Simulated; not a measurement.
# HgCu2SnSe4: which shell does photoemission see at 21.2 and 150 eV? (LDA)

The valence band of HgCu2SnSe4 mixes several shells. Work out by hand which one leads the spectrum's area at each photon energy.

Filled states come from the projected DOS of the program (LDA, plane waves); cross sections σ and asymmetry parameters β are those of free atoms in a Dirac–Hartree–Slater calculation. A shell's area is states × σ × angular factor, which is 1 − β·P₂(cos θ)/2 for unpolarised light, with θ = 60° from the beam and P₂ = -0.125.

**At 21.2 eV** (states counted from 11.2 eV below the zero; other shells add 1.4 to the products' sum of 78.1):

| shell | filled states a cell | cross section (Mb an electron) | β | angular factor | product | share by hand (%) | share in the simulated spectrum (%) |
| --- | --- | --- | --- | --- | --- | --- | --- |
| Hg 5d | 9.85 | 1.94 | -0.18 | 0.99 | 18.9 | 24 | 24 |
| Se 4p | 18.63 | 2.04 | 1.83 | 1.11 | 42.4 | 54 | 54 |
| Cu 3d | 19.54 | 0.796 | -0.20 | 0.99 | 15.4 | 20 | 20 |

**At 150 eV** (states counted from 23.6 eV below the zero; other shells add 0.74 to the products' sum of 10.6):

```
shell  filled states a cell  cross section (Mb an electron)     β  angular factor  product  share by hand (%)  share in the simulated spectrum (%)
Hg 5d                  9.95                           0.034  1.89            1.12    0.378                  4                                    4
Se 4p                 18.71                          0.0213  0.98            1.06    0.423                  4                                    4
Cu 3d                 19.63                           0.438  0.89            1.06     9.08                 85                                   86
```

Se 4p leads at 21.2 eV and Cu 3d at 150 eV. Between the two energies σ of Se 4p changes by a factor 0.010 and that of Cu 3d by 0.55, so their ratio moves 53-fold in favour of the second. The simulated spectrum uses the same rule on the energy-resolved DOS, so the two share columns agree within a few points.

Only crystals where the two columns agree within 4 points and the lead is clear are worked in this form. Free-atom cross sections ignore the solid's final states, no escape depth or background enters, and the count of states a shell hangs on the projection.

Run time: 58 s on 4 threads of Intel Xeon Platinum 8488C (Sapphire Rapids), shared host (SCF, states at listed k-points, bands and DOS, LDA, Cu2SnHgSe4, 8 atoms, k-mesh 6×6×6, cutoff 420 eV, dense mesh 10×10×10).

[Logs are printed without paths, hosts, clocks, repeated set-up lines and the standing remarks that a program may print on its own settings, such as how far it seeks lower states.]
